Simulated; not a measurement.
An input for the program (CsPb2Cl5 (I4/mcm)):

```yaml
crystal:
  lattice:
    - [-4.0535, 4.0535, 7.349]
    - [4.0535, -4.0535, 7.349]
    - [4.0535, 4.0535, -7.349]
  atoms:
    - { symbol: Cs, position: [0.25, 0.25, 0.0] }
    - { symbol: Cs, position: [0.75, 0.75, 0.0] }
    - { symbol: Pb, position: [0.33162, 0.16838, 0.5] }
    - { symbol: Pb, position: [0.16838, 0.66838, 0.83676] }
    - { symbol: Pb, position: [0.66838, 0.83162, 0.5] }
    - { symbol: Pb, position: [0.83162, 0.33162, 0.16324] }
    - { symbol: Cl, position: [0.2805, 0.4707, 0.5] }
    - { symbol: Cl, position: [0.4707, 0.9707, 0.1902] }
    - { symbol: Cl, position: [0.9707, 0.7805, 0.5] }
    - { symbol: Cl, position: [0.7805, 0.2805, 0.8098] }
    - { symbol: Cl, position: [0.2195, 0.7195, 0.1902] }
    - { symbol: Cl, position: [0.0293, 0.2195, 0.5] }
    - { symbol: Cl, position: [0.5293, 0.0293, 0.8098] }
    - { symbol: Cl, position: [0.7195, 0.5293, 0.5] }
    - { symbol: Cl, position: [0.0, 0.0, 0.0] }
    - { symbol: Cl, position: [0.5, 0.5, 0.0] }
kpoints:
  mp_grid: { grid: [4, 4, 4] }
hamiltonian:
  xc: lda
scf:
  occupations: { method: fixed }
gw:
  n_empty_bands: 509
  ecut_chi: 60
  qp_bands: [v4, c4]
  qp_kpoints: band_edges
  screening: { model: contour_deformation }
```

```sh
dft run input.yaml --threads 3 --pin off --max-ram 92160MiB --backend cuda --events-out ev --progress --plain --runs-dir out --devices 1 --max-vram 13GiB  # rebuilt from the run's record
```

Q: Estimate wall time and host memory on 1 × NVIDIA H100 80GB HBM3 (shared by 6 runs) with 3 threads of AMD EPYC 7R13 (Zen 3), shared host.

It took 2 min; on shared hardware allow 60 s to 4 min. Peak host memory was 3.2 GiB. The sizes that set the cost: 9485 plane waves a state, 13 irreducible k points, 581 bands summed, 509 plane waves in the screening and 7 SCF cycles.

The screening grows as filled bands × empty bands × pairs of k points, times the square of the screening basis for the matrix.

[Paths, hosts, dates, memory and timing lines, banners, echoed tables and standing remarks are left out of the program output.]

[Logs are printed without paths, hosts, clocks, repeated set-up lines and the standing remarks that a program may print on its own settings, such as how far it seeks lower states.]

[Runs of the session that timed out or met a known fault of the program may be left out.]

[Cells called generated may have been cut or substituted from an entry of the Crystallography Open Database or the Materials Project.]

[Hosts, paths, dates, database ids (printed as entryN), source tags and the programs' standing remarks are cut or masked in the printed files.]
